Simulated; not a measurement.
# ZnS (F-43m): Si_Zn, q = 0, part 2 of 2

Wanted: the geometry of Si_Zn at charge 0 in ZnS (F-43m), and the states that it brings. We take a cell of 54 host atoms with 1 Zn taken out and 1 Si put in.

Plane-wave PAW DFT, r2SCAN; relaxation and single points of a defect supercell.

So far: The starting structure; Relaxing the atoms, r2SCAN.

**3. Levels and charges at this geometry**

Level of this step: plane-wave PAW DFT, r2SCAN; single point of a neutral defect supercell on the structure relaxed with r2SCAN; PAW set soft_1.

The relaxed structure is kept and the sampling changed to a 2×2×2 shifted mesh. This run also reports how far each state near the gap is spread.

The sampling is now a 2×2×2 shifted mesh.

The input, q0.point/input.yaml:

```yaml
crystal:
  checkpoint: "../q0.relax.run"
  host: checkpoint
basis:
  ecutwfc: 500
  xc_grid: 2
hamiltonian:
  xc: r2scan
  pseudopotentials: { kind: paw, paw: { folder: soft_1 } }
kpoints:
  mp_grid: { grid: [2, 2, 2], shift: [0.5, 0.5, 0.5] }
scf:
  occupations: { method: fermi_dirac, width: 0.01 }
  max_iter: 80
output:
  forces: true
  eigenvalues: true
  charged_corrections:
    epsilon: 6.09
    static_epsilon: 9.21
    defect_position: [0.666667, 0.333333, 0.666667]
  eigenstates: { localisation: true }
  populations: true
  band_densities: [{ bands: [v1, v1] }, { bands: [c1, c1] }]
  write_density: true
  write_potential: true
  volumetric_format: npy
checkpoint:
  read: "../q0.relax.run"
  write: "../q0.point.run"
  compress: false
  write_wavefunctions: false
  write_every: 100000
```

On the command line:

```sh
$ dft run input.yaml --threads 4 --pin off --max-ram 15073MiB --backend cpu --events-out ev --progress --plain --runs-dir out
```

Numbers of over 12 decimals in the logs are rounded to 6 here.

Log:

```text
[...]
crystal.checkpoint: the structure is that of <dir>, a `relax` run, at its step 9: its result, under r2scan at a charge of 0 e; 54 atoms read, 0 with a starting moment; crystal.structure_sha256 for this input is
[...]
Crystal: 54 atoms, lattice volume = 1057.178 Å³
Basis set: ecut = 500 eV, 26813 PW (Γ), exchange–correlation on 180×180×180 points (8 copies of the dense FFT grid, shifted against one another)
Bands: 293, of which v1, the nominal top of the filled ones, is band 239 counted from 1 (238 counted from 0)
Symmetry: 1 space group operations
[...]
k-points: 4 of 8 (time reversal used)
[...]
Stability of the state it starts from, as read at its close in the unpolarized treatment: not read negative (Ritz values of 1 − χ₀K, real part plus size of imaginary part, from 1.0 to 1.7, by its mixing steps under no symmetry)
[...]
SCF iter   8: F=-111612.919995 eV  HF=-111612.919996 eV  |F-HF|=9.95e-8  |Δ(HF+E_count)|=   2.26e-8  Δρ=3.14e-6  dr2=6.55e-8  dr2_τ=1.05e-9  ethr=2.09e-11  ⟨swp⟩=21.8  Hψ=14084  notcnv=0
SCF 1 converged in 8 iterations: F = -111612.919995 eV  dr2 = 6.55e-8
[...]
SCF converged after 8 iterations
Free energy (F): -111612.919995 eV
[...]
Internal energy: -111612.919995 eV  (E = F + TS)
E sigma→0 (E₀):  -111612.919995 eV
Fermi energy:    8.056630 eV
[...]
--- Forces (eV/Å), atoms counted from 1 ---
  atom   1  Zn     0.02855157     0.01866551     0.02905690
  atom   2  S      0.01304302    -0.04763088     0.01348175
  [... 8 atoms left out ...]
  atom  11  Zn     0.01607988     0.00382994     0.00481389
  [... 10 atoms left out ...]
  atom  22  S     -0.14046359    -0.13934894    -0.13898222
  [... 1 atom left out ...]
  atom  24  S      0.05827019     0.05911290    -0.17297711
  [... 3 atoms left out ...]
  atom  28  S      0.05843438    -0.17361308     0.05731863
  atom  29  Zn     0.00584145     0.05003130     0.04966388
  [... 10 atoms left out ...]
  atom  40  S     -0.17381842     0.05918856     0.05726139
  atom  41  Zn     0.05065757     0.00588232     0.05087746
  [... 3 atoms left out ...]
  atom  45  Zn     0.05038351     0.05096183     0.00624981
  [... 1 atom left out ...]
  atom  47  Si     0.07078100     0.06963315     0.06924996
  [... 5 atoms left out ...]
  atom  53  Zn     0.00384786     0.01616279     0.00453144
  [... 1 atom left out ...]
  max |Σ_I F_I| component: 3.88e-4 eV/Å
--- Band table (eV) ---
[...]
[... further k-points left out ...]
--- Löwdin populations: 54 sites ---
  site symbol       q [e]
     0     Zn     10.6756
     1      S      7.1271
  [... 8 atoms left out ...]
    10     Zn     10.6757
  [... 10 atoms left out ...]
    21      S      6.8246
  [... 1 atom left out ...]
    23      S      6.9036
  [... 3 atoms left out ...]
    27      S      6.9035
    28     Zn     10.6826
  [... 10 atoms left out ...]
    39      S      6.9035
    40     Zn     10.6826
  [... 3 atoms left out ...]
    44     Zn     10.6827
  [... 1 atom left out ...]
    46     Si      3.7794
  [... 5 atoms left out ...]
    52     Zn     10.6757
  [... 1 atom left out ...]
  spilling = 0.010668 (of n_electrons = 478.000000)
--- Band densities, each state counted as filled ---
  window                                       electrons  max residual (eV)  cut levels
  bands: [v1, v1]                               2.000000             3.2e-9           0
  bands: [c1, c1]                               2.000000             1.9e-4           0
```

Wall time 3.3 min (4 threads of Intel Xeon Platinum 8259CL at 2.50GHz (Skylake/Cascade Lake), shared host); peak memory 7.1 GiB.

Under r2SCAN at a 2×2×2 shifted mesh the largest force component on this structure is 0.17 eV/Å, so it isn't at rest in these settings.

From eigenstates.tsv, first k-point; energies on the run's zero. The participation number counts the atoms that a state is spread over, of 54; bands count from 0.

| spin | band | energy (eV) | occupation | participation | largest share on | share |
| --- | --- | --- | --- | --- | --- | --- |
| both | 233 | 4.976 | 2.00 | 43.6 | S48 | 0.04 |
| both | 234 | 5.059 | 2.00 | 42.0 | S44 | 0.04 |
| both | 235 | 5.059 | 2.00 | 42.0 | S54 | 0.04 |
| both | 236 | 5.478 | 2.00 | 41.0 | S8 | 0.03 |
| both | 237 | 5.478 | 2.00 | 41.0 | S18 | 0.03 |
| both | 238 | 7.015 | 2.00 | 6.5 | Si47 | 0.29 |
| both | 239 | 8.701 | 0.00 | 37.6 | Si47 | 0.09 |
| both | 240 | 9.061 | 0.00 | 13.6 | Si47 | 0.23 |
| both | 241 | 9.410 | 0.00 | 10.4 | Si47 | 0.27 |
| both | 242 | 9.411 | 0.00 | 10.4 | Si47 | 0.27 |
| both | 243 | 9.485 | 0.00 | 46.8 | Zn29 | 0.03 |

Under r2SCAN at the first k-point of a 2×2×2 shifted mesh, the highest filled state is spread over 6 of 54 atoms, and the lowest empty one, 1.69 eV above it, is spread over 38 of 54 atoms.

Löwdin populations of the atoms near the centre, and their excess over far atoms of the same element, which can also hold differences between inequivalent host sites (the log counts sites from 0):

| atom | distance from the centre (Å) | electrons | excess |
| --- | --- | --- | --- |
| Si47 | 0.48 | 3.779 | - |
| S22 | 1.96 | 6.825 | -0.308 |
| S40 | 2.55 | 6.904 | -0.229 |
| S28 | 2.56 | 6.903 | -0.229 |
| S24 | 2.57 | 6.904 | -0.229 |
| Zn45 | 3.70 | 10.683 | 0.007 |
| Zn41 | 3.70 | 10.683 | 0.007 |
| Zn29 | 3.70 | 10.683 | 0.007 |

Smooth density of the highest filled band in the ac plane at fractional y = 0.333, through the centre, with atoms of Zn and Si within 0.45 Å of it.

Ten steps, logarithmic in the rise over the least value, from '0' (0.00 Å⁻³) to '9' (0.17 Å⁻³), each cell a mean:
```
00000000003421001221011000000000
00000000000110035654200000000000
00000000000000136775200000000000
00000000000000124554123321000000
00000000000000011223567653200000
00000000000000000135789976310000
00000000000000000036779997520000
31000000002310012115677898520002
22000000001210002332467776312210
00000000000000101344235654256531
00000000100001111124411221367641
00000000000000111111221000256641
11100000000000001110000000123310
22110000000000000110000000000001
12110000000000000000110000000012
52111100001000000000132000000024
54211210000000000000011000000002
01101221000000000010000000000000
00000122110000000000000000000000
00000012221000000000000000000000
00000001121100000000000000000000
00000000011111100000000000000000
00000000133122110000110000000000
00000000036412210000231000000000
```
Columns run along a (11.4 Å), rows up along c (11.4 Å). Atoms in or near the plane, at fractional coordinates: Zn at (0.00, 0.00), Zn at (0.00, 0.33), Zn at (0.01, 0.66), Zn at (0.32, 0.01), Zn at (0.33, 0.34), Zn at (0.34, 0.67), Zn at (0.66, 0.01), Zn at (0.67, 0.34), Si at (0.68, 0.68).

Smooth density of the lowest empty band in the ac plane at fractional y = 0.333, through the centre, with atoms of Zn and Si within 0.45 Å of it.

Ten steps, logarithmic in the rise over the least value, from '0' (0.00 Å⁻³) to '9' (0.11 Å⁻³), each cell a mean:
```
32111111012100012211254211110012
11100111000000000111222210122100
01110121100111000023444432023210
00111121100111111113566654211221
10000111001111123442467776431011
11100000001221123577558887653111
22210000111232112579866888764322
64320010135643123358997677765335
65431122123544226655899854554323
23332134312345425787478874133201
23332123321345542578635665201112
22222112220134554236641343200012
12222110000123455542221112110001
00111111000112345554332111111000
00000111101111223454453321111100
31000000002211001233464221100002
31000000001110001111243110000001
00000000000011002332111100011000
01100000000011101333210001122111
11110000000011111122210001111111
11111000000001122222100000111001
11111110000001122333321100011111
12211111001000122333543210011111
31111110023200022222574211000113
```
Columns run along a (11.4 Å), rows up along c (11.4 Å). Atoms in or near the plane, at fractional coordinates: Zn at (0.00, 0.00), Zn at (0.00, 0.33), Zn at (0.01, 0.66), Zn at (0.32, 0.01), Zn at (0.33, 0.34), Zn at (0.34, 0.67), Zn at (0.66, 0.01), Zn at (0.67, 0.34), Si at (0.68, 0.68).

Electrostatic potential energy in the ac plane at fractional y = 0.333, through the centre, with atoms of Zn and Si within 0.45 Å of it. With pseudopotentials it is smooth inside the atoms' cores, unlike the true potential.

Values in eV, 13 rows by 16 columns, each cell a mean:
```
-41  -8   5   2  -6 -34 -16   5   3   2 -26 -30   2   4   3 -19
  5   6   6  -6   1   7   7   8   3   4   7   6   8   2  -6   4
  9  10  10   7   4   7  10  10   9   4   1   7  10   9   5   5
-17   7  10   7 -20 -34  -3   9   9  -1 -24 -17   3   9   1 -28
-51 -12   7   5  -8 -47 -32   4   1   0 -10 -22  -9   7   5 -30
 -6  -1   5  -8  -2   1  -2   6  -4 -18   1   4   5   6   1   3
  9  10   9   5   2   8  10  10   8   2   5   9  10   9   4   4
  0   9  10   6 -12 -11   7  10   8  -6 -22   0   9  10   4 -10
-47  -4   8   7 -24 -54 -21   7   7  -6 -49 -41   2   8   2 -41
-27  -9   4  -4   1 -14 -13   5  -4  -2  -4 -14   2   1  -2  -4
  8   8   8   0   0   8   9   9   4  -2   6   9   9   6  -3   4
  7  10  10   6  -4   3  10  10   8   0  -1   8  10   9   5   0
-31   4   9   4 -37 -45  -4   9   8 -17 -50 -20   8   9  -3 -44
```
Columns run along a (11.4 Å; values clipped at the 3rd and 97th percentile), rows up along c (11.4 Å). Atoms in or near the plane, at fractional coordinates: Zn at (0.00, 0.00), Zn at (0.00, 0.33), Zn at (0.01, 0.66), Zn at (0.32, 0.01), Zn at (0.33, 0.34), Zn at (0.34, 0.67), Zn at (0.66, 0.01), Zn at (0.67, 0.34), Si at (0.68, 0.68).

**4. Outcome**

```
charge                                                                 : 0
total moment                                                           : none, the run has no spin polarisation
energy gained in the first finished relaxation of this state as set up : 1.04 eV, from the randomly displaced start
largest displacement from the ideal sites                              : 0.48 Å
neighbours of Si47                                                     : S 2.44, S 2.46, S 2.46, S 2.46, Zn 3.46, Zn 3.46, Zn 3.46 Å
move of Si47 off its site                                              : 0.48 Å
highest filled state at the first k-point                              : spread over 6 of 54 atoms
lowest empty state at the first k-point                                : 1.69 eV above it, spread over 38 of 54 atoms
```

At charge 0 the cell relaxes by 1.04 eV from its start (a figure that depends in part on that start) in its first finished relaxation; after the last one (r2SCAN) atoms stand up to 0.48 Å from the ideal sites; at the first k-point the highest filled state is spread over 6 of 54 atoms and the lowest empty one lies 1.69 eV above it. place-levels (r2SCAN) holds charge 0 at 0 μB, and puts (+1/0) at 1.95 eV (no change of the lowest state) and (0/−1) at 2.76 eV (with band filling) above the valence top, with a gap of 2.70 eV. The energy fell by 1.042 eV from the randomly displaced start; against the sites as typed, Si47 ends farthest off, by 0.48 Å, once the mean shift is taken out. Keep in mind: r2SCAN makes the gap too small and tends to spread out bound carriers; force components of up to 0.17 eV/Å remain in a run at the final settings.

[Logs are printed without paths, hosts, clocks, repeated set-up lines and the standing remarks that a program may print on its own settings, such as how far it seeks lower states.]

[Hosts, paths, dates, database ids (printed as entryN), source tags and the programs' standing remarks are cut or masked in the printed files.]

[A defect's name tells the site on which it was built; relaxed atoms can leave that site.]

[For some hosts the program warned that the k-mesh of the response run may be too coarse for force constants and the static dielectric constant; such warnings are not shown here.]
